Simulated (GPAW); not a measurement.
# A resonance of the Al K edge of AlAs (F-43m) against bond length

The cell was scaled uniformly, with the atoms at fixed fractional places, and the Al K spectrum of atom 2 (4 As at 2.45 Å (tetrahedral, site symmetry -43m) at V × 1) was computed each time (GPAW, PBE, full core hole (charged cell), 8-atom cell with 5.7 Å between holes, 4×4×4 k points, dipole transitions, Gaussian full width 0.9 eV up to 4 eV, rising linearly to 3.5 eV at 25 eV). One of the maxima over 12 eV that can be followed through the series is drawn at random; its energy counts from each run's own zero, the lowest empty level, and is refined by a parabola through three grid points.

| volume | nearest distance R (Å) | maximum (eV) |
| --- | --- | --- |
| V × 0.94 | 2.401 | 13.00 |
| V × 0.97 | 2.426 | ? |
| V × 1 | 2.451 | 12.11 |
| V × 1.03 | 2.475 | 11.79 |
| V × 1.06 | 2.499 | 11.56 |

**Question.** A scattering resonance should follow E = a + b/R². Fit this to the given rows and predict the maximum at V × 0.97.

With x = 1/R²: 0.17347, 0.16646, 0.16325 and 0.16013 Å⁻², mean 0.16583; the mean of E is 12.115 eV. Σ(x − x̄)(E − Ē) = 0.01076 and Σ(x − x̄)² = 9.791e-05, so b = 109.9 eV Å² and a = 12.115 − 109.9 × 0.16583 = -6.11 eV. The line passes the given rows within 0.07 eV. At R = 2.426 Å, x = 0.16991 and E = 12.56 eV. The run gives 12.63 eV: the interpolation misses by -0.07 eV, against a total move of 1.44 eV over the series. The offset a shouldn't be read as the rule's energy origin: the zero itself moves with volume. Over so small a range of R any smooth trend fits this form. The holes are only 5.7 Å apart, so the shape is probably not converged with cell size; no larger cell was run here. The mesh is coarse (0.28 Å⁻¹ between points), so small maxima may be mesh ripples.

Measured cost of this study's runs, whether or not they are used above (GPAW, PBE, AlAs, cutoff 430 eV), all on 4 MPI ranks of Arm Neoverse V2, shared host:

| run | atoms | k-mesh | spectrum's k-mesh | empty bands | core hole | wall time |
| --- | --- | --- | --- | --- | --- | --- |
| SCF | 2 | 8×8×8 | – | – | – | 4 s |
| core-level spectrum | 8 | 3×3×3 | 4×4×4 | 111 | FCH | 24 s |
| core-level spectrum | 8 | 3×3×3 | 4×4×4 | 104 | FCH | 25 s |
| core-level spectrum | 8 | 3×3×3 | 4×4×4 | 108 | FCH | 25 s |
| core-level spectrum | 8 | 3×3×3 | 4×4×4 | 114 | FCH | 24 s |
| core-level spectrum | 8 | 3×3×3 | 4×4×4 | 117 | FCH | 26 s |

[Hosts, paths, dates, database ids (printed as entryN), source tags and the programs' standing remarks are cut or masked in the printed files.]

[Lists of maxima count a maximum above −3 eV only where it reaches 4 % of the highest in the window and stands out from its surroundings by 2 % of it (1.5 % where it reaches 55 %); shoulders and weaker maxima are passed over, and of the rest the first, up to two pre-edge ones and the few strongest are named.]
